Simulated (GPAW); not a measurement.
The C K edge of atom 5 in Mn3ZnC (Pm-3m), with 6 Mn at 1.94 Å (octahedral, site symmetry m-3m), was computed in 2 ways: excited-electron core hole (neutral cell) and no core hole. Program and functional: GPAW, LDA, Gaussian full width 0.9 eV up to 4 eV, rising linearly to 3.5 eV at 25 eV; cells of 5 and 10 atoms (the run without a hole in the smaller).

Each run is counted from its own lowest empty level or Fermi level and scaled to a mean of 1 over its first 20 eV.

| E (eV) | run 1 | run 2 |
| --- | --- | --- |
| -2.00 | 0.00 | 0.00 |
| -1.25 | 0.00 | 0.00 |
| -0.50 | 0.04 | 0.05 |
| 0.25 | 0.64 | 0.40 |
| 1.00 | 1.43 | 0.84 |
| 1.75 | 1.90 | 0.90 |
| 2.50 | 1.90 | 1.43 |
| 3.25 | 1.30 | 1.31 |
| 4.00 | 1.49 | 1.28 |
| 4.75 | 1.67 | 1.63 |
| 5.50 | 1.12 | 1.57 |
| 6.25 | 0.66 | 1.09 |
| 7.00 | 0.57 | 0.75 |
| 7.75 | 0.76 | 0.74 |
| 8.50 | 1.21 | 1.03 |
| 9.25 | 1.36 | 1.39 |
| 10.00 | 0.94 | 1.35 |
| 10.75 | 0.56 | 0.95 |
| 11.50 | 0.43 | 0.58 |
| 12.25 | 0.43 | 0.44 |
| 13.00 | 0.49 | 0.46 |
| 13.75 | 0.64 | 0.53 |
| 14.50 | 0.90 | 0.66 |
| 15.25 | 1.20 | 0.91 |
| 16.00 | 1.38 | 1.21 |
| 16.75 | 1.27 | 1.41 |
| 17.50 | 0.95 | 1.38 |
| 18.25 | 0.63 | 1.12 |
| 19.00 | 0.45 | 0.80 |
| 19.75 | 0.41 | 0.59 |
| 20.50 | 0.43 | 0.52 |
| 21.25 | 0.47 | 0.52 |
| 22.00 | 0.52 | 0.56 |
| 22.75 | 0.56 | 0.60 |
| 23.50 | 0.58 | 0.62 |
| 24.25 | 0.55 | 0.62 |
| 25.00 | 0.51 | 0.58 |
| 25.75 | 0.49 | 0.53 |
| 26.50 | 0.51 | 0.50 |
| 27.25 | 0.57 | 0.50 |
| 28.00 | 0.63 | 0.55 |
| 28.75 | 0.65 | 0.62 |
| 29.50 | 0.62 | 0.67 |
| 30.25 | 0.56 | 0.66 |
| 31.00 | 0.52 | 0.62 |
| 31.75 | 0.50 | 0.58 |

Which run is which?

Run 1: excited-electron core hole (neutral cell) (area from −2 to 6 eV 8.7, main maxima 2.1 eV (2.14), 4.5 eV (1.71), 9.0 eV (1.39) and 16.1 eV (1.38)). Run 2: no core hole (area from −2 to 6 eV 7.2, main maxima 2.7 eV (1.45), 5.1 eV (1.71), 9.6 eV (1.44) and 17.0 eV (1.43)). With each curve scaled to its own mean, the area from −2 to 6 eV with the hole is 8.7 against 7.2, and the centre of weight from −1 to 20 eV moves by -1.0 eV: the hole pulls the absorber's empty states down.

Run times and hardware (GPAW, LDA, spin-polarised, Mn3ZnC, cutoff 430 eV), all on 2 MPI ranks of Arm Neoverse V2, shared host:

| run | atoms | k-mesh | spectrum's k-mesh | empty bands | core hole | wall time |
| --- | --- | --- | --- | --- | --- | --- |
| SCF | 5 | 7×7×7 | – | – | – | 28 s |
| core-level spectrum | 5 | 9×9×9 | 8×8×8 | 53 | – | 2.8 min |
| core-level spectrum | 10 | 6×6×6 | 8×8×8 | 102 | XCH | 8.5 min |

[Hosts, paths, dates, database ids (printed as entryN), source tags and the programs' standing remarks are cut or masked in the printed files.]

[Lists of maxima count a maximum above −3 eV only where it reaches 4 % of the highest in the window and stands out from its surroundings by 2 % of it (1.5 % where it reaches 55 %); shoulders and weaker maxima are passed over, and of the rest the first, up to two pre-edge ones and the few strongest are named.]
